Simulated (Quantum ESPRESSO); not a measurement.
# CdS (Hawleyite): pressure against volume, fitted and tested on a withheld row

System: CdS (Hawleyite), 1 Cd and 1 S in the cell, space group F-43m. From the study “CdS (Hawleyite): the optical phonon under strain”.

Method: DFT PBE, scalar-relativistic, plane waves, PseudoDojo norm-conserving pseudopotentials (Quantum ESPRESSO 7.5). Settings shared by all rows: cutoff 112 Ry, 8×8×8 k-mesh, fixed occupations, SCF threshold 1.00e-12 Ry.

Each row is one run; the cell is scaled evenly and the fractional positions agree within 0.0002.

Results; the value marked ? is withheld (times on 8 MPI ranks of Arm Neoverse V2, shared host):

```tsv
volume (Å³/atom)	pressure (GPa)	time
24.49	3.806	10 s
25.272	?	10 s
26.053	0.002	11 s
26.835	-1.471	11 s
27.617	-2.716	11 s
```

What pressure should the row at volume = 25.272 Å³/atom hold? Fit a suitable law to the other rows.

**Law.** The bulk modulus is B = −dP/d ln V, and it changes with volume, so the pressure is fitted as a parabola in u = ln(V/26.053). In symbols, P = c0 + c1 u + c2 u², with pressure in GPa.

**Fit.** Least squares on 4 rows gives c0 = 0.0066819, c1 = -53.8101 and c2 = 122.649.

```tsv
volume (Å³/atom)	u	computed	fit	computed − fit
24.49	-0.061868	3.806	3.8053	0.0007
26.053	0	0.002	0.0067	-0.0047
26.835	0.029574	-1.471	-1.4774	0.0064
27.617	0.058299	-2.716	-2.7135	-0.0025
```

At V = 26.053, where u = 0, the slope gives B = −dP/d ln V = 53.8 GPa. The fit crosses zero pressure at u = 1.2e-4, V = 26.06 Å³/atom.

**Prediction.** At volume = 25.272 Å³/atom, u = -0.030436, so the law predicts 1.7581 GPa. The computed value is 1.744 GPa, 0.0141 below the prediction (0.8 % of it). The row lies between fitted rows, so this is an interpolation.

[Host names and launcher messages were left out of these logs when they were recorded.]

[Logs are printed without paths, hosts, clocks, repeated set-up lines and the standing remarks that a program may print on its own settings, such as how far it seeks lower states.]

[Hosts, paths, dates, database ids (printed as entryN), source tags and the programs' standing remarks are cut or masked in the printed files.]
